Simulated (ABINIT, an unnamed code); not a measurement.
# Quasiparticle gap of K2NaAlH6 (Fm-3m) in ABINIT, part 3 of 3

How does a plane-wave GW calculation on K2NaAlH6 (Fm-3m) run from the first input to the gap?

ABINIT 10.8.3; LDA and many-body steps on it, plane waves. Known limits of the many-body steps: not at the basis limit; coarse k mesh.

So far. Step 4 (Empty states on the mesh, 2×2×2 mesh, 89 bands): On this mesh the gap is 2.023 eV. Step 5 (Screening, 2×2×2 mesh, 81 bands, screening to 98 eV): Local fields lower ε∞ by 13 %. On a Γ-centred mesh this coarse the value itself is usually too large, while a short band sum pulls it down.

### 6. Self-energy, 2×2×2 mesh, 81 bands, screening to 98 eV

The self-energy is evaluated for the states that the input lists, and the levels follow from it, in one-shot runs by the linearised quasiparticle equation.

This step: G0W0 on LDA, plane waves, norm-conserving pseudopotentials.

Contents of run.abi:

```
acell 3*1.0 Angstrom
rprim 
  0.000000000000 4.014033150000 4.014033150000
  4.014033150000 0.000000000000 4.014033150000
  4.014033150000 4.014033150000 0.000000000000
ntypat 4
znucl 19 11 13 1
natom 10
typat 1 1 2 3 4 4 4 4 4 4
xred 
  0.250000000000 0.250000000000 0.250000000000
  0.750000000000 0.750000000000 0.750000000000
  0.500000000000 0.500000000000 0.500000000000
  0.000000000000 0.000000000000 0.000000000000
  0.219525020000 0.780474980000 0.219525020000
  0.219525020000 0.780474980000 0.780474980000
  0.780474980000 0.219525020000 0.780474980000
  0.780474980000 0.219525020000 0.219525020000
  0.780474980000 0.780474980000 0.219525020000
  0.219525020000 0.219525020000 0.780474980000
pp_dirpath "pseudos"
pseudos "K.upf, Na.upf, Al.upf, H.upf"
ecut 38
ngkpt 2 2 2
nshiftk 1
shiftk 0 0 0
kptopt 1
chksymbreak 0
istwfk *1
occopt 1
irdwfk 1
optdriver 4
nband 81
gwcalctyp 0
ecutsigx 38
symsigma 1
nkptgw 2
kptgw 
  0.5000000000 0.5000000000 0.0000000000
  0.0000000000 0.0000000000 0.0000000000
bdgw 
  17 21
  17 22
ecuteps 3.6
irdscr 1
ppmodel 1
indata_prefix "in"
outdata_prefix "out"
tmpdata_prefix "tmp"
```

Started as:

```console
> OMP_NUM_THREADS=1 mpirun -n 4 abinit run.abi > log
```

Numbers of over 12 decimals in the logs are rounded to 6 here.

Output:

```text
.Version 10.8.3 of ABINIT. v10.8.2 released Aug 2026.

 Symmetries : space group Fm -3 m (#225); Bravais cF (face-center cubic)
[... echo of the input left out ...]
== DATASET  1 ==================================================================
-   mpi_nproc: 4, omp_nthreads: 1 (-1 if OMP is not activated)

--- !DatasetInfo
iteration_state: {dtset: 1, }
dimensions: {natom: 10, nkpt: 3, mband: 81, nsppol: 1, nspinor: 1, nspden: 1, mpw: 9841, }
cutoff_energies: {ecut:  38.0, pawecutdg:  -1.0, }
electrons: {nelect:   3.60000000E+01, charge:   0.00000000E+00, occopt:   1.00000000E+00, tsmear:   1.00000000E-02, }

 SIGMA: Calculation of the GW corrections

 Based on a program developped by R.W. Godby, V. Olevano, G. Onida, and L. Reining.
 Incorporated in ABINIT by V. Olevano, G.-M. Rignanese, and M. Torrent.
.Using double precision arithmetic ; gwpc =  8

[... cell and pseudopotentials left out ...]
--------------------------------------------------------------------------------

 ==== K-mesh for the wavefunctions ====
 Number of points in the irreducible wedge :     3
[... list of points left out ...]
 Together with 48 symmetry operations and time-reversal symmetry
 yields     8 points in the full Brillouin Zone.

 ==== Q-mesh for screening function ====
 Number of points in the irreducible wedge :     3
[... list of points left out ...]
 Together with 48 symmetry operations and time-reversal symmetry
 yields     8 points in the full Brillouin Zone.

 vcoul_init : cutoff-mode = AUXILIARY_FUNCTION
 q-points for optical limit:   1
     1)      0.000010    0.000020    0.000030
 setmesh: FFT mesh size selected  =    60x   60x   60
          total number of points  =       216000

 Number of electrons calculated from density =   36.0000; Expected =   36.0000
 average of density, n =  0.041241
 r_s =    1.7955
 omega_plasma =   19.5894 [eV]

 === KS Band Gaps ===
  >>>> For spin  1
   Minimum direct gap =   2.5103 [eV], located at k-point      :   0.0000  0.0000  0.0000
   Fundamental gap    =   2.0231 [eV], Top of valence bands at :   0.5000  0.5000  0.0000
                                       Bottom of conduction at :   0.0000  0.0000  0.0000
 SIGMA fundamental parameters:
 PLASMON POLE MODEL  1
 number of plane-waves for SigmaX                 9841
 number of plane-waves for SigmaC and W            283
 number of plane-waves for wavefunctions          9841
 number of bands                                    81
 number of independent spin polarizations            1
 number of spinorial components                      1
 number of k-points in IBZ                           3
 number of q-points in IBZ                           3
 number of symmetry operations                      48
 number of k-points in BZ                            8
 number of q-points in BZ                            8
 number of frequencies for dSigma/dE                 9
 frequency step for dSigma/dE [eV]                0.25
 number of omega for Sigma on real axis              0
 max omega for Sigma on real axis  [eV]           0.00
 zcut for avoiding poles [eV]                     0.10

 EPSILON^-1 parameters (SCR file):
 dimension of the eps^-1 matrix on file            283
 dimension of the eps^-1 matrix used               283
 number of plane-waves for wavefunctions          9841
 number of bands                                    81
 number of q-points in IBZ                           3
 number of frequencies                               2
 number of real frequencies                          1
 number of imag frequencies                          1

 matrix elements of self-energy operator (all in [eV])

 Perturbative Calculation

--- !SelfEnergy_ee
iteration_state: {dtset: 1, }
kpoint     : [   0.500,    0.500,    0.000, ]
spin       : 1
KS_gap     :    3.228
QP_gap     :    5.507
Delta_QP_KS:    2.279
data: !SigmaeeData |
     Band     E0 <VxcDFT>   SigX SigC(E0)      Z dSigC/dE  Sig(E)    E-E0       E
       17  -0.040 -10.253 -13.342   2.072   0.801  -0.249 -11.068  -0.815  -0.855
       18   1.874 -11.170 -14.166   2.042   0.801  -0.248 -11.935  -0.764   1.110
       19   5.103  -8.263  -3.503  -2.956   0.840  -0.191  -6.748   1.515   6.617
       20   7.206  -9.407  -4.181  -3.045   0.830  -0.205  -7.597   1.810   9.016
       21   7.206  -9.407  -4.181  -3.045   0.830  -0.205  -7.597   1.810   9.016

--- !SelfEnergy_ee
iteration_state: {dtset: 1, }
kpoint     : [   0.000,    0.000,    0.000, ]
spin       : 1
KS_gap     :    2.510
QP_gap     :    4.597
Delta_QP_KS:    2.086
data: !SigmaeeData |
     Band     E0 <VxcDFT>   SigX SigC(E0)      Z dSigC/dE  Sig(E)    E-E0       E
       17   1.387 -10.771 -13.695   2.007   0.801  -0.248 -11.506  -0.735   0.652
       18   1.387 -10.771 -13.695   2.007   0.801  -0.248 -11.506  -0.735   0.652
       19   3.897  -8.623  -4.189  -2.813   0.833  -0.200  -7.272   1.351   5.249
       20   7.209  -8.631  -3.820  -3.102   0.831  -0.203  -7.211   1.420   8.629
       21   7.209  -8.631  -3.820  -3.102   0.831  -0.203  -7.211   1.420   8.629
       22   7.209  -8.631  -3.820  -3.102   0.831  -0.203  -7.211   1.420   8.629

== END DATASET(S) ==============================================================
================================================================================

 -outvars: echo values of variables after computation  --------
           etotal      0.0000000000E+00
            nband          81
             nkpt           3
          spgroup         225
 [... the other variables as echoed above ...]

 Calculation completed.
```

Numbers from this step:

| Quantity | Value |
| --- | --- |
| G0W0 gap on the points computed | 4.139 eV |
| starting gap on the mesh | 2.023 eV |
| k of the valence top | 0.5, 0.5, 0 |
| k of the conduction bottom | 0, 0, 0 |
| Z at the valence top | 0.801 |
| Z at the conduction bottom | 0.833 |
| least direct G0W0 gap on the computed points | 4.597 eV |

The gap on the mesh goes from 2.02 eV to 4.14 eV, a correction of +2.12 eV.

Limits: finite bands, cutoff and mesh; coarse k mesh. v1 is the top filled band, c1 the lowest empty one. The levels before and after the correction (eV, zero at the valence-band top of each column):

|  | conduction bottom | valence top |
| --- | --- | --- |
| Kohn-Sham | 2.02 | 0.00 |
| G0W0 | 4.14 | 0.00 |

|  | level | energy (eV) |
| --- | --- | --- |
| Kohn-Sham | (0.5 0.5 0) v2 | -1.914 |
| Kohn-Sham | (0.5 0.5 0) v1 | 0.000 |
| Kohn-Sham | (0.5 0.5 0) c1 | 3.228 |
| Kohn-Sham | (0.5 0.5 0) c2-c3 | 5.331 |
| Kohn-Sham | Γ v2-v1 | -0.487 |
| Kohn-Sham | Γ c1 | 2.023 |
| Kohn-Sham | Γ c2-c4 | 5.335 |
| G0W0 | (0.5 0.5 0) v2 | -1.965 |
| G0W0 | (0.5 0.5 0) v1 | 0.000 |
| G0W0 | (0.5 0.5 0) c1 | 5.507 |
| G0W0 | (0.5 0.5 0) c2-c3 | 7.906 |
| G0W0 | Γ v2-v1 | -0.458 |
| G0W0 | Γ c1 | 4.139 |
| G0W0 | Γ c2-c4 | 7.519 |

### 8. What came out

| Property | Result |
| --- | --- |
| LDA gap | 2.02 eV, indirect |
| G0W0 gap on the mesh | 4.14 eV |
| GW settings | 2×2×2 mesh, 81 bands, screening to 98 eV, Godby-Needs plasmon pole |
| known limits | not at the basis limit; coarse k mesh |

**Reading.** G0W0 moves the gap on the mesh from 2.02 eV to 4.14 eV (+2.12 eV), with Z of 0.80 and 0.83 at the edges. Local fields lower the RPA ε∞ on this mesh from 4.31 to 3.76; a Γ-centred mesh this coarse tends to raise both, most where the direct gap is narrow, while a short band sum lowers them. Only 2 of the mesh's irreducible points were corrected, so a valley elsewhere could overtake. The dearest step here is «bands along the symmetry lines». Bands and cutoff are finite, so the gap is not at the basis limit. The miss can reach some tenths of an eV and take either sign; the mesh is an error of its own. In the G0W0 run levels were corrected at 2 k points alone, so a gap called «on the mesh» is the least over those, and an edge elsewhere would be missed. The 2×2×2 mesh is coarse for this cell, which bears on the long-range parts of exchange and screening.

[Paths, hosts, dates, memory and timing lines, banners, echoed tables and standing remarks are left out of the program output.]

[Logs are printed without paths, hosts, clocks, repeated set-up lines and the standing remarks that a program may print on its own settings, such as how far it seeks lower states.]

[Runs of the session that timed out or met a known fault of the program may be left out.]

[Hosts, paths, dates, database ids (printed as entryN), source tags and the programs' standing remarks are cut or masked in the printed files.]

[G0W0 gaps are taken among the corrected bands and points alone; a level outside them can change the order at an edge.]

[Where the unnamed code stands beside ABINIT at settings called matched, ABINIT's density can come from a denser mesh and the files from another edition; pairs whose starting gaps differed by over 0.03 eV were left out, so agreement reads better than it is.]
